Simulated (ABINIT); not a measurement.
# CaH2O2 (C2): a self-consistent loop beyond G0W0, cycle by cycle, part 2 of 2

Wanted: G0W0 and self-consistent gaps of CaH2O2 (C2), with the cost of the cycles.

ABINIT 10.8.3; LDA and many-body steps on it, plane waves. Known limits of the many-body steps: not at the basis limit; coarse k mesh.

So far. Step 10 (evGW, cycle 1): Against G0W0 in ABINIT (4×4×2 mesh, 49 bands, screening to 106.1 eV, Godby-Needs plasmon pole), the gap moves by +1.073 eV. Step 13 (evGW, cycle 2): Against the cycle before, the gap moves by +0.080 eV.

**16. evGW, cycle 3**

This step: evGW on LDA, plane waves, norm-conserving pseudopotentials.

run.abi

```
acell 3*1.0 Angstrom
rprim 
  3.158491000000 -1.795717000000 -0.000000000000
  3.158491000000 1.795717000000 -0.000000000000
  -0.632559000000 -0.000000000000 4.971124000000
ntypat 3
znucl 20 1 8
natom 5
typat 1 2 2 3 3
xred 
  0.945035000000 0.054965000000 0.000000000000
  0.146910000000 0.430865000000 0.583473000000
  0.569135000000 0.853090000000 0.416527000000
  0.254064000000 0.361237000000 0.769702000000
  0.638763000000 0.745936000000 0.230298000000
pp_dirpath "pseudos"
pseudos "Ca.upf, H.upf, O.upf"
ecut 36
ngkpt 4 4 2
nshiftk 1
shiftk 0 0 0
kptopt 1
chksymbreak 0
istwfk *1
occopt 1
irdwfk 1
optdriver 4
nband 49
gwcalctyp 10
ecutsigx 36
symsigma 1
nkptgw 14
kptgw 
  0.0000000000 0.0000000000 0.0000000000
  0.2500000000 0.0000000000 0.0000000000
  0.5000000000 0.0000000000 0.0000000000
  0.2500000000 0.2500000000 0.0000000000
  0.5000000000 0.2500000000 0.0000000000
  -0.2500000000 0.2500000000 0.0000000000
  0.5000000000 0.5000000000 0.0000000000
  0.0000000000 0.0000000000 0.5000000000
  0.2500000000 0.0000000000 0.5000000000
  0.5000000000 0.0000000000 0.5000000000
  0.2500000000 0.2500000000 0.5000000000
  0.5000000000 0.2500000000 0.5000000000
  -0.2500000000 0.2500000000 0.5000000000
  0.5000000000 0.5000000000 0.5000000000
bdgw 
  7 16
  7 16
  7 16
  7 16
  7 16
  7 16
  7 16
  7 16
  7 16
  7 16
  7 16
  7 16
  7 16
  7 16
ecuteps 3.9
irdscr 1
ppmodel 1
irdqps 1
indata_prefix "in"
outdata_prefix "out"
tmpdata_prefix "tmp"
```

Run with:

```sh
OMP_NUM_THREADS=1 mpirun -n 4 abinit run.abi > log
```

Run time: 55 s. Hardware: 4 MPI ranks of Arm Neoverse V1, shared host; peak memory 1.3 GiB; 3.6 min of CPU time.

This step gave:

```
quasiparticle gap on the mesh                         : 7.723 eV
gap of the density functional on the mesh             : 3.933 eV
k of the valence top                                  : 0, 0, 0
k of the conduction bottom                            : 0, 0, 0
least direct quasiparticle gap on the computed points : 7.723 eV
```

Against the cycle before, the gap moves by +0.010 eV.

**17. Screening, 4×4×2 mesh, 49 bands, screening to 106.1 eV**

This step: RPA screening on LDA, plane waves, norm-conserving pseudopotentials.

run.abi

```
acell 3*1.0 Angstrom
rprim 
  3.158491000000 -1.795717000000 -0.000000000000
  3.158491000000 1.795717000000 -0.000000000000
  -0.632559000000 -0.000000000000 4.971124000000
ntypat 3
znucl 20 1 8
natom 5
typat 1 2 2 3 3
xred 
  0.945035000000 0.054965000000 0.000000000000
  0.146910000000 0.430865000000 0.583473000000
  0.569135000000 0.853090000000 0.416527000000
  0.254064000000 0.361237000000 0.769702000000
  0.638763000000 0.745936000000 0.230298000000
pp_dirpath "pseudos"
pseudos "Ca.upf, H.upf, O.upf"
ecut 36
ngkpt 4 4 2
nshiftk 1
shiftk 0 0 0
kptopt 1
chksymbreak 0
istwfk *1
occopt 1
irdwfk 1
optdriver 3
nband 49
ecuteps 3.9
inclvkb 2
awtr 1
symchi 1
gwcalctyp 10
mbpt_sciss 4.584 eV
nqptdm 1
qptdm 
  0 0 0
indata_prefix "in"
outdata_prefix "out"
tmpdata_prefix "tmp"
```

It took 6.8 s on 4 MPI ranks; peak memory 0.8 GiB.

This step gave:

```yaml
eps_infinity_with_local_fields_on_this_mesh_along_the_program_s_q_direction: 2.138
the_same_without_local_fields: 2.297
plasma_frequency: 24.22 eV
plane_waves_in_the_screening_matrix: 123
```

This screening uses the functional's bands under a rigid shift, the mean opening of the cycle before.

**18. Screening, 4×4×2 mesh, 49 bands, screening to 106.1 eV**

This step: RPA screening on LDA from quasiparticle energies, plane waves, norm-conserving pseudopotentials.

Changes to run.abi since step 17:

```diff
@@ -32,7 +32,19 @@
 symchi 1
+irdqps 1
 gwcalctyp 10
-mbpt_sciss 4.584 eV
-nqptdm 1
+nqptdm 13
 qptdm 
-  0 0 0
+  0.2500000000 0.0000000000 0.0000000000
+  0.5000000000 0.0000000000 0.0000000000
+  0.2500000000 0.2500000000 0.0000000000
+  0.5000000000 0.2500000000 0.0000000000
+  -0.2500000000 0.2500000000 0.0000000000
+  0.5000000000 0.5000000000 0.0000000000
+  0.0000000000 0.0000000000 0.5000000000
+  0.2500000000 0.0000000000 0.5000000000
+  0.5000000000 0.0000000000 0.5000000000
+  0.2500000000 0.2500000000 0.5000000000
+  0.5000000000 0.2500000000 0.5000000000
+  -0.2500000000 0.2500000000 0.5000000000
+  0.5000000000 0.5000000000 0.5000000000
 indata_prefix "in"
```

mrgscr.stdin

```
2
merged
q0_SCR
out_SCR
1
```

Run with:

```sh
OMP_NUM_THREADS=1 mpirun -n 4 abinit run.abi > log; mrgscr < mrgscr.stdin
```

The job ended after 15 s (4 MPI ranks; peak memory 0.72 GiB).

This step gave:

| Property | Result |
| --- | --- |
| plasma frequency | 24.22 eV |
| plane waves in the screening matrix | 123 |

This screening reads the quasiparticle levels of the cycle before.

**19. evGW, cycle 4**

This step: evGW on LDA, plane waves, norm-conserving pseudopotentials.

Changes to run.abi since step 18:

```diff
@@ -26,12 +26,10 @@
 irdwfk 1
-optdriver 3
+optdriver 4
 nband 49
-ecuteps 3.9
-inclvkb 2
-awtr 1
-symchi 1
-irdqps 1
 gwcalctyp 10
-nqptdm 13
-qptdm 
+ecutsigx 36
+symsigma 1
+nkptgw 14
+kptgw 
+  0.0000000000 0.0000000000 0.0000000000
   0.2500000000 0.0000000000 0.0000000000
@@ -49,2 +47,21 @@
   0.5000000000 0.5000000000 0.5000000000
+bdgw 
+  7 16
+  7 16
+  7 16
+  7 16
+  7 16
+  7 16
+  7 16
+  7 16
+  7 16
+  7 16
+  7 16
+  7 16
+  7 16
+  7 16
+ecuteps 3.9
+irdscr 1
+ppmodel 1
+irdqps 1
 indata_prefix "in"
```

Run with:

```sh
OMP_NUM_THREADS=1 mpirun -n 4 abinit run.abi > log
```

Elapsed: 55 s, on 4 MPI ranks; peak memory 1.3 GiB.

This step gave:

| Quantity | Value |
| --- | --- |
| quasiparticle gap on the mesh | 7.724 eV |
| gap of the density functional on the mesh | 3.933 eV |
| k of the valence top | 0, 0, 0 |
| k of the conduction bottom | 0, 0, 0 |
| least direct quasiparticle gap on the computed points | 7.724 eV |

Against the cycle before, the gap moves by +0.001 eV.

**20. The runs together**

Times are wall times on 4 MPI ranks of Arm Neoverse V1, shared host, good to a factor of about two. A run's time includes the screening step that it read.

```tsv
run	mesh	bands	screening cutoff (eV)	DFT gap (eV)	gap on the mesh (eV)	direct (eV)	ε∞ used	time
G0W0	4×4×2	49	106.1	3.933	6.560	6.572	2.60	24 s
evGW0, cycle 1	4×4×2	49	106.1	3.933	7.084	7.084	2.60	74 s
evGW0, cycle 2	4×4×2	49	106.1	3.933	6.965	6.971	2.60	74 s
evGW0, cycle 3	4×4×2	49	106.1	3.933	6.965	6.970	2.60	75 s
evGW, cycle 1	4×4×2	49	106.1	3.933	7.633	7.633	2.20	77 s
evGW, cycle 2	4×4×2	49	106.1	3.933	7.713	7.713	2.14	76 s
evGW, cycle 3	4×4×2	49	106.1	3.933	7.723	7.723	2.14	77 s
evGW, cycle 4	4×4×2	49	106.1	3.933	7.724	7.724	2.14	77 s
```

**21. Results**

| Item | Value |
| --- | --- |
| G0W0 | 6.560 eV |
| evGW0, cycle 1 | 7.084 eV |
| evGW0, cycle 2 | 6.965 eV |
| evGW0, cycle 3 | 6.965 eV |
| evGW, cycle 1 | 7.633 eV |
| evGW, cycle 2 | 7.713 eV |
| evGW, cycle 3 | 7.723 eV |
| evGW, cycle 4 | 7.724 eV |
| known limits | not at the basis limit; coarse k mesh |

What this shows: Only the bands that the input lists are updated; the others, empty or deep, keep the functional's energies or take a rigid shift. The evGW loop starts from the last levels of evGW0, so its cycles and time come on top of those. evGW0 ends at 6.96 eV, +0.40 eV from G0W0, after 3 cycles that took 2.8 min beside the first screening; the last moved the gap by 0.000 eV. evGW ends at 7.72 eV, +1.16 eV from G0W0, after 4 cycles that took 5.1 min beside the first screening; the last moved the gap by 0.001 eV. The first cycle of evGW0 takes the full correction, without the factor Z, so it overshoots the one-shot value. Bands and cutoff are finite, so the gap is not at the basis limit. The miss can reach some tenths of an eV and take either sign; the mesh is an error of its own. The 4×4×2 mesh is coarse for this cell, which bears on the long-range parts of exchange and screening. In the updated screening the q = 0 part is built from Kohn-Sham bands under a rigid shift, the other q from the quasiparticle levels.

[Paths, hosts, dates, memory and timing lines, banners, echoed tables and standing remarks are left out of the program output.]

[Logs are printed without paths, hosts, clocks, repeated set-up lines and the standing remarks that a program may print on its own settings, such as how far it seeks lower states.]

[Runs of the session that timed out or met a known fault of the program may be left out.]

[Hosts, paths, dates, database ids (printed as entryN), source tags and the programs' standing remarks are cut or masked in the printed files.]

[G0W0 gaps are taken among the corrected bands and points alone; a level outside them can change the order at an edge.]

[Where the unnamed code stands beside ABINIT at settings called matched, ABINIT's density can come from a denser mesh and the files from another edition; pairs whose starting gaps differed by over 0.03 eV were left out, so agreement reads better than it is.]
